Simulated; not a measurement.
# TiH (Fm-3m): phonon inputs changed, part 2 of 2

Aim: a phonon run on TiH (Fm-3m) at the usual settings, then tests of other inputs against it.

DFT LDA, scalar-relativistic, plane waves, PAW.

So far, highest frequency on the path or at a solved wavevector (cm⁻¹): step 3 (response at finite wavevector) 990; step 4 (q mesh 2×2×2, other threshold) 972.

### 5. Test: cold smearing 0.2 eV

The change under test: cold smearing 0.2 eV. Smearing changes how the states near the Fermi level or the gap screen a displacement. Against the base run the input also has a 2×2×2 q mesh.

The input, input.yaml:

```yaml
crystal:
  lattice:
    - [0.0, 2.051566442, 2.051566442]
    - [2.051566442, 0.0, 2.051566442]
    - [2.051566442, 2.051566442, 0.0]
  atoms:
    - { symbol: Ti, position: [0.0, 0.0, 0.0] }
    - { symbol: H, position: [0.5, 0.5, 0.5] }
kpoints:
  mp_grid: { grid: [16, 16, 16] }
hamiltonian:
  xc: lda
scf:
  occupations: { method: cold, width: 0.2 }
output:
  eigenvalues: true
phonons:
  method: dfpt
  qmesh: [2, 2, 2]
  temperatures: { t_max: 1000, t_step: 50 }
  qpath:
    path:
      - [[0.0, 0.0, 0.0], [0.5, 0.0, 0.5], [0.625, 0.25, 0.625]]
      - [[0.375, 0.375, 0.75], [0.0, 0.0, 0.0], [0.5, 0.5, 0.5], [0.5, 0.25, 0.75], [0.5, 0.0, 0.5]]
    npoints: 10
```

On the command line:

```
dft run input.yaml --threads 4 --pin off --max-ram 7168MiB --backend cpu --events-out ev --progress --plain --runs-dir out
```

Numbers of over 12 decimals in the logs are rounded to 6 here.

Output:

```text
[...]
Crystal: 2 atoms, lattice volume = 17.270 Å³
Basis set: ecut = 420 eV, 331 PW (Γ), exchange–correlation on 40×40×40 points (8 copies of the dense FFT grid, shifted against one another)
Bands: 11, of which v1, the nominal top of the filled ones, is band 7 counted from 1 (6 counted from 0)
Symmetry: 48 space group operations
k-points: 145 of 4096
[...]
SCF iter   1: F=—  HF=-2466.782105 eV  |F-HF|=—  |Δ(HF+E_count)|=         —  Δρ=1.07e-2  dr2=1.50e-2  ethr=1.77e-3  ⟨swp⟩=4.3  Hψ=8128  notcnv=0
[...]
SCF iter   8: F=-2466.775802 eV  HF=-2466.775802 eV  |F-HF|=0.00e0  |Δ(HF+E_count)|=  6.37e-12  S|Δr|=    0.00e0  Δρ=5.82e-8  dr2=2.06e-13  ethr=1.00e-12  ⟨swp⟩=5.2  Hψ=5425  notcnv=0
SCF 1 converged in 8 iterations: F = -2466.775802 eV  dr2 = 2.06e-13
[...]
SCF converged after 8 iterations
[...]
Free energy (F): -2466.775802 eV
[...]
Internal energy: -2466.775747 eV  (E = F + TS)
E sigma→0 (E₀):  -2466.775784 eV
Entropy (-TS):   -0.000055 eV (-0.028 meV/atom)
Fermi energy:    14.271569 eV
[...]
--- Band table (eV; the first three rows and the last of 145) ---
  k-point 0: bands = [... 3 lower, -17.9451, 4.6200, 14.9564, 14.9564, 14.9564, 16.5197, 16.5197, 25.5590]
  k-point 1: bands = [... 3 lower, -17.9486, 4.7366, 14.8652, 15.0032, 15.0032, 16.4756, 16.4756, 25.0362]
  k-point 2: bands = [... 3 lower, -17.9587, 5.0780, 14.6014, 15.1112, 15.1112, 16.3867, 16.3867, 23.9490]
  k-point 144: bands = [... 3 lower, -18.2268, 8.0573, 13.4870, 13.4870, 15.8017, 18.1688, 20.6904, 21.9183]
[...]
ASR residual: 5.468e-6 → 0.000e0 eV/Å²; symmetrization residual: 7.180e-7 eV/Å²
  ASR residual per site (eV/Å²): 3.32e-6 5.47e-6
  Γ frequencies (cm⁻¹): 0.00 0.00 0.00 956.80 956.80 956.80
--- Phonons (arbitrary-q DFPT): 3 irreducible q on the 2×2×2 mesh ---
[...]
interpolated dispersion: 62 rows × 6 modes
[...]
```

The job ended after 16 s (4 threads of Arm Neoverse V2, shared host; peak memory 0.82 GiB).

Numbers from this step:

* sum-rule residual before enforcement: 5.47e-6 eV/Å²
* highest frequency on the path or at a solved wavevector: 971.1 cm⁻¹
* mean frequency: 575.4 cm⁻¹
* highest optical mode at the zone centre (no LO-TO term): 956.8 cm⁻¹
* lowest optical zone-centre mode: 956.8 cm⁻¹
* lowest mode on the q mesh (acoustic modes at Γ apart): 152.8 cm⁻¹
* edges of the widest gap between branches, on path and mesh: 317.8, 895.8 cm⁻¹

Frequencies (cm⁻¹) solved at each irreducible wavevector; negative means imaginary. Frequencies by wavevector, by row:

```
q in reciprocal lattice units  star  mode 1  mode 2  mode 3  mode 4  mode 5  mode 6
                        0 0 0     1       0       0       0   956.8   956.8   956.8
                     0 0 -0.5     4   152.8   152.8   317.8   895.8   968.9   968.9
                  0 -0.5 -0.5     3   214.3   214.3   231.6     951     951   963.5
```

Patterns of degenerate modes are one choice out of their space. The modes at Γ (shares of kinetic energy by element, %):

| mode | frequency (cm⁻¹) | symmetry | Ti % | H % |
| --- | --- | --- | --- | --- |
| 1 | 0.0 | acoustic | 98 | 2 |
| 2 | 0.0 | acoustic | 98 | 2 |
| 3 | 0.0 | acoustic | 98 | 2 |
| 4 | 956.8 | T1u | 2 | 98 |
| 5 | 956.8 | T1u | 2 | 98 |
| 6 | 956.8 | T1u | 2 | 98 |

With cold smearing 0.2 eV the modes at Γ move by up to 0.7 cm⁻¹.

### 6. Test: symmetry off

The change under test: symmetry off. The result should not change, only the cost. Against the base run the input also has no q mesh.

input.yaml, the sections that differ from step 5:

```yaml
crystal:
  lattice:
    - [0.0, 2.051566442, 2.051566442]
    - [2.051566442, 0.0, 2.051566442]
    - [2.051566442, 2.051566442, 0.0]
  atoms:
    - { symbol: Ti, position: [0.0, 0.0, 0.0] }
    - { symbol: H, position: [0.5, 0.5, 0.5] }
  symmetry: { detect: false }
scf:
  occupations: { method: methfessel_paxton, width: 0.15 }
phonons:
  method: dfpt
# kpoints, hamiltonian, output: as in step 5
```

Output:

```text
[...]
Crystal: 2 atoms, lattice volume = 17.270 Å³
Basis set: ecut = 420 eV, 331 PW (Γ), exchange–correlation on 40×40×40 points (8 copies of the dense FFT grid, shifted against one another)
Bands: 11, of which v1, the nominal top of the filled ones, is band 7 counted from 1 (6 counted from 0)
Symmetry: 1 space group operations
k-points: 2052 of 4096 (time reversal used)
[...]
SCF iter   1: F=—  HF=-2466.783727 eV  |F-HF|=—  |Δ(HF+E_count)|=         —  Δρ=1.07e-2  dr2=1.50e-2  ethr=1.77e-3  ⟨swp⟩=4.3  Hψ=117042  notcnv=0
[...]
SCF iter   8: F=-2466.777426 eV  HF=-2466.777426 eV  |F-HF|=0.00e0  |Δ(HF+E_count)|=  1.82e-12  S|Δr|=    0.00e0  Δρ=2.96e-8  dr2=8.23e-14  ethr=1.00e-12  ⟨swp⟩=4.6  Hψ=74804  notcnv=0
SCF 1 converged in 8 iterations: F = -2466.777426 eV  dr2 = 8.23e-14
[...]
SCF converged after 8 iterations
[...]
Free energy (F): -2466.777426 eV
[...]
Internal energy: -2466.778355 eV  (E = F + TS)
E sigma→0 (E₀):  -2466.777658 eV
Entropy (-TS):   0.000929 eV (0.464 meV/atom)
Fermi energy:    14.258101 eV
[...]
--- Band table (eV; the first three rows and the last of 2052) ---
  k-point 0: bands = [... 3 lower, -17.9483, 4.6202, 14.9543, 14.9543, 14.9543, 16.5173, 16.5173, 25.5595]
  k-point 1: bands = [... 3 lower, -17.9518, 4.7367, 14.8632, 15.0011, 15.0011, 16.4732, 16.4732, 25.0367]
  k-point 2: bands = [... 3 lower, -17.9618, 5.0781, 14.5995, 15.1091, 15.1091, 16.3844, 16.3844, 23.9494]
  k-point 2051: bands = [... 3 lower, -18.0398, 9.2982, 11.0268, 14.5014, 14.5014, 17.7647, 17.7647, 21.9707]
[...]
k mesh reduced under 1 symmetry operation, with k and −k counted as one. Each operation leaves every solved perturbation unchanged. A smaller set is not used because the run's symmetry group and k mesh have no further operation
  ASR residual: 4.246e-6 → 0.000e0 eV/Å²; symmetrization residual: 6.238e-7 eV/Å²
  ASR residual per site (eV/Å²): 4.25e-6 1.30e-6
  Γ frequencies (cm⁻¹): 0.00 0.00 0.00 956.08 956.08 956.08
[...]
```

Elapsed: 45 s, on 4 threads; peak memory 1.4 GiB; 2.6 min of CPU time.

Numbers from this step:

* sum-rule residual before enforcement: 4.25e-6 eV/Å²
* highest optical mode at the zone centre (no LO-TO term): 956.1 cm⁻¹
* lowest optical zone-centre mode: 956.1 cm⁻¹

Patterns of degenerate modes are one choice out of their space. Modes at Γ, with each element's share of the kinetic energy:

```csv
mode,frequency (cm⁻¹),symmetry,Ti %,H %
1,0.0,acoustic,98,2
2,0.0,acoustic,98,2
3,0.0,acoustic,98,2
4,956.1,T1u,2,98
5,956.1,T1u,2,98
6,956.1,T1u,2,98
```

With symmetry off the modes at Γ move by less than 0.1 cm⁻¹.

### 7. Test: response accuracy low

The change under test: response accuracy low. The key sets when the response loops end. Against the base run the input also has a 2×2×2 q mesh.

input.yaml, the sections that differ from step 6:

```yaml
crystal:
  lattice:
    - [0.0, 2.051566442, 2.051566442]
    - [2.051566442, 0.0, 2.051566442]
    - [2.051566442, 2.051566442, 0.0]
  atoms:
    - { symbol: Ti, position: [0.0, 0.0, 0.0] }
    - { symbol: H, position: [0.5, 0.5, 0.5] }
phonons:
  method: dfpt
  qmesh: [2, 2, 2]
  temperatures: { t_max: 1000, t_step: 50 }
  qpath:
    path:
      - [[0.0, 0.0, 0.0], [0.5, 0.0, 0.5], [0.625, 0.25, 0.625]]
      - [[0.375, 0.375, 0.75], [0.0, 0.0, 0.0], [0.5, 0.5, 0.5], [0.5, 0.25, 0.75], [0.5, 0.0, 0.5]]
    npoints: 10
  response_accuracy: low
# kpoints, hamiltonian, scf, output: as in step 6
```

Output:

```text
[...]
Crystal: 2 atoms, lattice volume = 17.270 Å³
Basis set: ecut = 420 eV, 331 PW (Γ), exchange–correlation on 40×40×40 points (8 copies of the dense FFT grid, shifted against one another)
Bands: 11, of which v1, the nominal top of the filled ones, is band 7 counted from 1 (6 counted from 0)
Symmetry: 48 space group operations
k-points: 145 of 4096
[...]
SCF iter   1: F=—  HF=-2466.783740 eV  |F-HF|=—  |Δ(HF+E_count)|=         —  Δρ=1.07e-2  dr2=1.50e-2  ethr=1.77e-3  ⟨swp⟩=4.3  Hψ=8238  notcnv=0
[...]
SCF iter   8: F=-2466.777426 eV  HF=-2466.777426 eV  |F-HF|=9.09e-13  |Δ(HF+E_count)|=    0.00e0  S|Δr|=    0.00e0  Δρ=2.14e-8  dr2=2.60e-14  ethr=1.00e-12  ⟨swp⟩=4.8  Hψ=5339  notcnv=0
SCF 1 converged in 8 iterations: F = -2466.777426 eV  dr2 = 2.60e-14
[...]
SCF converged after 8 iterations
[...]
Free energy (F): -2466.777426 eV
[...]
Internal energy: -2466.778355 eV  (E = F + TS)
E sigma→0 (E₀):  -2466.777658 eV
Entropy (-TS):   0.000929 eV (0.464 meV/atom)
Fermi energy:    14.258101 eV
[...]
--- Band table (eV; the first three rows and the last of 145) ---
  k-point 0: bands = [... 3 lower, -17.9483, 4.6202, 14.9543, 14.9543, 14.9543, 16.5173, 16.5173, 25.5595]
  k-point 1: bands = [... 3 lower, -17.9518, 4.7367, 14.8632, 15.0011, 15.0011, 16.4732, 16.4732, 25.0367]
  k-point 2: bands = [... 3 lower, -17.9618, 5.0781, 14.5995, 15.1091, 15.1091, 16.3844, 16.3844, 23.9494]
  k-point 144: bands = [... 3 lower, -18.2299, 8.0572, 13.4857, 13.4857, 15.7998, 18.1660, 20.6883, 21.9170]
[...]
ASR residual: 8.433e-6 → 0.000e0 eV/Å²; symmetrization residual: 7.345e-6 eV/Å²
  ASR residual per site (eV/Å²): 8.43e-6 6.49e-6
  Γ frequencies (cm⁻¹): 0.00 0.00 0.00 956.08 956.08 956.08
--- Phonons (arbitrary-q DFPT): 3 irreducible q on the 2×2×2 mesh ---
[...]
interpolated dispersion: 62 rows × 6 modes
[...]
```

Run time: 16 s. Hardware: 4 threads; peak memory 0.82 GiB; 58 s of CPU time.

Numbers from this step:

```
sum-rule residual before enforcement                       : 8.43e-6 eV/Å²
highest frequency on the path or at a solved wavevector    : 972.3 cm⁻¹
mean frequency                                             : 577.7 cm⁻¹
lowest mode on the q mesh (acoustic modes at Γ apart)      : 159.0 cm⁻¹
edges of the widest gap between branches, on path and mesh : 321.7, 899.5 cm⁻¹
```

Frequencies (cm⁻¹) solved at each irreducible wavevector; negative means imaginary. Frequencies by wavevector, by row:

```csv
q in reciprocal lattice units,star,mode 1,mode 2,mode 3,mode 4,mode 5,mode 6
0 0 0,1,0,0,0,956.1,956.1,956.1
0 0 -0.5,4,159,159,321.7,899.5,970.5,970.5
0 -0.5 -0.5,3,216.1,216.1,230.3,951.7,951.7,966.2
```

Patterns of degenerate modes are one choice out of their space. The modes at Γ (shares of kinetic energy by element, %):

| mode | frequency (cm⁻¹) | symmetry | Ti % | H % |
| --- | --- | --- | --- | --- |
| 1 | 0.0 | acoustic | 98 | 2 |
| 2 | 0.0 | acoustic | 98 | 2 |
| 3 | 0.0 | acoustic | 98 | 2 |
| 4 | 956.1 | T1u | 2 | 98 |
| 5 | 956.1 | T1u | 2 | 98 |
| 6 | 956.1 | T1u | 2 | 98 |

With response accuracy low the modes at Γ move by less than 0.1 cm⁻¹.

### 8. Results

```
highest optical mode at the zone centre (no LO-TO term), base                   : 956 cm⁻¹
lowest optical zone-centre mode, base                                           : 956 cm⁻¹
highest optical mode at the zone centre (no LO-TO term), SCF threshold 1e-05 eV : 956 cm⁻¹
lowest optical zone-centre mode, SCF threshold 1e-05 eV                         : 956 cm⁻¹
highest optical mode at the zone centre (no LO-TO term), cold smearing 0.2 eV   : 957 cm⁻¹
lowest optical zone-centre mode, cold smearing 0.2 eV                           : 957 cm⁻¹
highest optical mode at the zone centre (no LO-TO term), symmetry off           : 956 cm⁻¹
lowest optical zone-centre mode, symmetry off                                   : 956 cm⁻¹
highest optical mode at the zone centre (no LO-TO term), response accuracy low  : 956 cm⁻¹
lowest optical zone-centre mode, response accuracy low                          : 956 cm⁻¹
```

**Reading.** With SCF threshold 1e-05 eV the modes at Γ move by less than 0.1 cm⁻¹. With cold smearing 0.2 eV the modes at Γ move by up to 0.7 cm⁻¹. With symmetry off the modes at Γ move by less than 0.1 cm⁻¹. With response accuracy low the modes at Γ move by less than 0.1 cm⁻¹. With no gap, or one that is small against the smearing, the frequencies hang on the k mesh and the smearing, most of all near Kohn anomalies. The phonon runs are without spin polarisation, although the cell has an odd electron count. These are harmonic frequencies at zero temperature: anharmonic shifts, linewidths and thermal expansion are left out.

[Logs are printed without paths, hosts, clocks, repeated set-up lines and the standing remarks that a program may print on its own settings, such as how far it seeks lower states.]

[Hosts, paths, dates, database ids (printed as entryN), source tags and the programs' standing remarks are cut or masked in the printed files.]
